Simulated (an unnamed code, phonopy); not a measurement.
# Grüneisen parameter of the transverse optical mode of MgS, and two volume laws tested at 1.05 V₀

I have the zone-centre optical frequency of rocksalt MgS, near 240 cm⁻¹, at five volumes, and I want it at a larger one. This is the usual need when an infrared line must be followed as a crystal warms and expands, or shifts under pressure. Two simple laws offer themselves. I withhold a sixth computed volume, 1.05 V₀, to see which law reaches it better.

With two atoms in a cubic cell there is only one optical frequency at the zone centre once the macroscopic field is left out, as it is here. It is the threefold transverse mode, and no other optical branch can cross it.

| quantity | symbol | value | unit | origin |
| --- | --- | --- | --- | --- |
| withheld volume over V₀ | $v^*$ | 1.05 | – | setting of the series |
| frequency at V₀ | $\omega_0$ | 242.63 | cm⁻¹ | computed [1] |
| frequency at 0.97 V₀ (first fitted row) | $\omega_a$ | 263.38 | cm⁻¹ | computed [1] |
| frequency at 1.03 V₀ (last fitted row) | $\omega_b$ | 222.38 | cm⁻¹ | computed [1] |

[1] Computed: unnamed-code runs, post-processed by phonopy 4.10.0, DFT PBEsol, scalar-relativistic, plane waves, PAW.

The frequencies are harmonic ones for a static lattice, from DFT with the PBEsol functional (unnamed code for the force constants, phonopy for the modes). V₀ is the volume of zero static pressure at that level. Starting structures of one or more of the runs came from the Crystallography Open Database.

## Two laws from one definition

The mode Grüneisen parameter is

$$\gamma=-\frac{d\ln\omega}{d\ln V}.$$

My first approximation is that γ is constant, reasonable if the volume changes by only a few per cent. Integrating from V₀ gives

$$\ln\frac{\omega}{\omega_0}=-\gamma\ln\frac{V}{V_0},\qquad \omega=\omega_0\left(\frac{V}{V_0}\right)^{-\gamma}.$$

The rival starts from the forces. The Mg and S sublattices move against each other with reduced mass μ, so

$$\mu\omega^2=R(V)-L,$$

where R is the short-range restoring constant and L the opposing long-range electric term. I take R as linear in V and L as fixed. L does vary somewhat, but a linear variation would only be absorbed into the slope; the real assumption is that the difference has no curvature. Choosing the slope to give γ₀ at V₀,

$$\omega^2=\omega_0^2\left[1-2\gamma_0\left(\frac{V}{V_0}-1\right)\right],$$

which is Cochran's soft-mode form and vanishes at $V/V_0=1+1/(2\gamma_0)$.

To see how the laws differ, I put $x=\ln(V/V_0)$, so that $V/V_0-1\approx x+x^2/2$, and expand the logarithm:

$$\ln\frac{\omega}{\omega_0}\approx\tfrac12\left[-2\gamma_0x-\gamma_0x^2-2\gamma_0^2x^2\right]=-\gamma_0x-\tfrac12\gamma_0(1+2\gamma_0)x^2.$$

Hence $d\gamma/d\ln V=\gamma_0(1+2\gamma_0)$ at V₀ for the soft-mode law, against zero for the power law.

## The straight line

With $X=100\ln(V/V_0)$ and $Y=100\ln(\omega/\omega_0)$, the power law is a line of slope −γ. For the first row, $X=100\ln0.97=-3.046$ and $Y=100\ln(263.38/242.63)=8.206$.

Fitted rows; u = X less its mean, w = Y less its mean; the sums of the last two columns are S_xx and S_xy (computed: unnamed-code runs, post-processed by phonopy 4.10.0, DFT PBEsol, scalar-relativistic, plane waves, PAW):

| V/V₀ | ω (cm⁻¹) | P (GPa) | X | Y | u | w | u² | u·w |
| --- | --- | --- | --- | --- | --- | --- | --- | --- |
| 0.97 | 263.38 | 2.54 | −3.046 | 8.206 | −3.0236 | 8.3334 | 9.142 | −25.197 |
| 0.985 | 252.93 | 1.22 | −1.511 | 4.158 | −1.4886 | 4.2854 | 2.216 | −6.379 |
| 1 | 242.63 | 0.00 | 0.000 | 0.000 | 0.0224 | 0.1274 | 0.001 | 0.003 |
| 1.015 | 232.45 | −1.12 | 1.489 | −4.286 | 1.5114 | −4.1586 | 2.284 | −6.285 |
| 1.03 | 222.38 | −2.17 | 2.956 | −8.715 | 2.9784 | −8.5876 | 8.871 | −25.577 |
| sum |  |  | −0.112 | −0.637 |  |  | 22.514 | −63.435 |
| mean |  |  | −0.0224 | −0.1274 |  |  |  |  |

I minimise $\sum(Y_i-a-bX_i)^2$. Setting the derivative in a to zero gives $a=\bar Y-b\bar X$. Putting this into the derivative in b gives $\sum u_i(w_i-bu_i)=0$, so

$$b=\frac{S_{xy}}{S_{xx}}=\frac{-63.435}{22.514}=-2.818,$$

$$a=-0.1274-(-2.818)(-0.0224)=-0.1905.$$

The power law therefore gives **γ = 2.82**.

Residuals of the line, Y less (intercept + slope × X) (arithmetic):

| X | Y | line | residual |
| --- | --- | --- | --- |
| −3.046 | 8.206 | 8.3931 | −0.1871 |
| −1.511 | 4.158 | 4.0675 | 0.0905 |
| 0.000 | 0.000 | −0.1905 | 0.1905 |
| 1.489 | −4.286 | −4.3865 | 0.1005 |
| 2.956 | −8.715 | −8.5205 | −0.1945 |

Both end rows lie below the line and the three middle rows above it. That is curvature, far larger than the rounding of the frequencies: γ grows with volume. Squaring the residuals, adding them, dividing by 5 − 2 = 3 (two constants were fitted) and taking the root gives a scatter $s=0.21$.

## Carrying both laws to 1.05 V₀

Here $X^*=100\ln1.05=4.879$, and

$$\omega^*_{\rm pow}=242.63\,\exp\left[\frac{-0.1905-2.818\times4.879}{100}\right]=242.63\,e^{-0.1394}=211.06\ \mathrm{cm^{-1}}.$$

For an error bar I treat the scatter as independent noise. The mean then contributes $s^2/n$, the slope $s^2(X^*-\bar X)^2/S_{xx}$, and the new row $s^2$:

$$\sigma_{\rm pred}=0.21\sqrt{1+\frac15+\frac{(4.879+0.0224)^2}{22.514}}=0.32,$$

in per cent of ω. Since the scatter is really misfit, this is a guide without a confidence level.

For the soft-mode law I draw ω² straight through the first and last fitted rows:

$$c=\frac{222.38^2-263.38^2}{1.03-0.97}=-3.319\times10^{5}\ \mathrm{cm^{-2}},$$

$$\omega^*_{\rm soft}=\sqrt{222.38^2-3.319\times10^{5}\times(1.05-1.03)}=\sqrt{222.38^2-6638}=206.92\ \mathrm{cm^{-1}}.$$

This line reaches zero at

$$v_c=1.03+\frac{222.38^2}{3.319\times10^{5}}=1.18.$$

I read that only as a measure of how fast the force constant falls, not as a forecast of an instability. It does provide a check: $1/(2\times0.18)\approx2.8$, in accord with the fitted γ.

## Pressure coefficient

From the pressures on either side of V₀,

$$B_0=-\frac{dP}{d\ln V}=\frac{1.22+1.12}{\ln(1.015/0.985)}=78.0\ \mathrm{GPa}.$$

The chain rule then gives

$$\frac{d\omega}{dP}=\frac{d\omega}{d\ln V}\,\frac{d\ln V}{dP}=\frac{\gamma\omega_0}{B_0}=\frac{2.82\times242.63}{78.0}=8.77\ \mathrm{cm^{-1}/GPa}.$$

| step | symbol | value | unit |
| --- | --- | --- | --- |
| slope, −γ | $-\gamma$ | −2.818 | – |
| intercept | $a$ | −0.1905 | – |
| scatter about the line | $s$ | 0.21 | – |
| Grüneisen parameter of the power law | $\gamma$ | 2.82 | – |
| X at the withheld volume | $X^*$ | 4.879 | – |
| predicted frequency, power law | $\omega^*_{\rm pow}$ | 211.06 | cm⁻¹ |
| standard error of Y at the withheld row, which is the error of ω in per cent | $\sigma_{\rm pred}$ | 0.32 | – |
| slope of ω² in V/V₀ between the first and last fitted rows | $c$ | −3.319×10⁵ | cm⁻² |
| predicted frequency, soft-mode law | $\omega^*_{\rm soft}$ | 206.92 | cm⁻¹ |
| volume over V₀ at which that law would reach zero | $v_c$ | 1.18 | – |
| bulk modulus from the pressures at 0.985 and 1.015 V₀ | $B_0$ | 78.0 | GPa |
| pressure coefficient at V₀ | $d\omega/dP$ | 8.77 | cm⁻¹/GPa |

## Against the withheld calculation

| quantity | by hand | reference | unit | hand value less reference |
| --- | --- | --- | --- | --- |
| frequency at 1.05 V₀, power law | 211.06 | 209.08 (a) | cm⁻¹ | +2.0 (+0.9 %) |
| the same, soft-mode law | 206.92 | 209.08 (a) | cm⁻¹ | −2.2 (−1.0 %) |

(a) Full calculation of the withheld volume, by unnamed-code runs, post-processed by phonopy 4.10.0, DFT PBEsol, scalar-relativistic, plane waves, PAW.

The power law is closer, but only by 0.2 cm⁻¹, and the computed value lies between the two predictions. The power law's miss is more than twice its estimated error, as the curved residuals warned.

I did not anchor the two laws alike, so I check whether that decides the order. The end rows lie below the fitted line by nearly equal amounts, 0.1871 and 0.1945. A power law drawn through them is thus almost parallel to my line and about 0.19 % lower. Its miss would shrink to roughly 1.6 cm⁻¹, so the order stands.

The fitted frequencies show why both laws fail. For equal steps in volume, ω drops by a little over 10 cm⁻¹ each time, and the drops shrink by about 4 % from first to last. The power law has $d\omega/dV\propto V^{-\gamma-1}$ and wants the drops to shrink by about 16 %. The soft-mode law has $d\omega/dV\propto1/\omega$ and wants them to grow by about 14 %. The mode softens faster than the first law allows and more slowly than the second, which accounts for the signs of both misses.

The reference shares its functional with the fitted rows, so this tests the form of the laws and not PBEsol. In a real crystal expanded this far by heat, anharmonic shifts at fixed volume would come on top.

## What limits the accuracy

At a given V/V₀ the limit is the single value of γ. Since $\delta\omega/\omega=-\ln(V/V_0)\,\delta\gamma$, an error of 0.1 in γ moves the prediction at 1.05 V₀ by about 0.5 %, or 1 cm⁻¹. An effective γ higher by about 0.2 would remove the power law's miss.

For an absolute frequency the volume itself matters more. With $\omega\propto V^{-\gamma}$, an error of 1 % in V₀, a fair allowance for PBEsol in such a solid, shifts ω by nearly 3 %, or about 7 cm⁻¹. That exceeds the whole difference between the two laws.

Wall times in the study that this comes from, which may hold more runs than are used here (unnamed code, PBEsol, MgS, 2 atoms, k-mesh 8×8×8, cutoff 420 eV), all on 4 threads of Arm Neoverse V1, shared host:

| run | q-mesh | runs | wall time |
| --- | --- | --- | --- |
| cell relaxation | – | 2 | 0.91 to 1.5 s each |
| DFPT phonons | 4×4×4 | 6 | 55 to 59 s each |
| SCF | – | 5 | 0.41 to 0.44 s each |
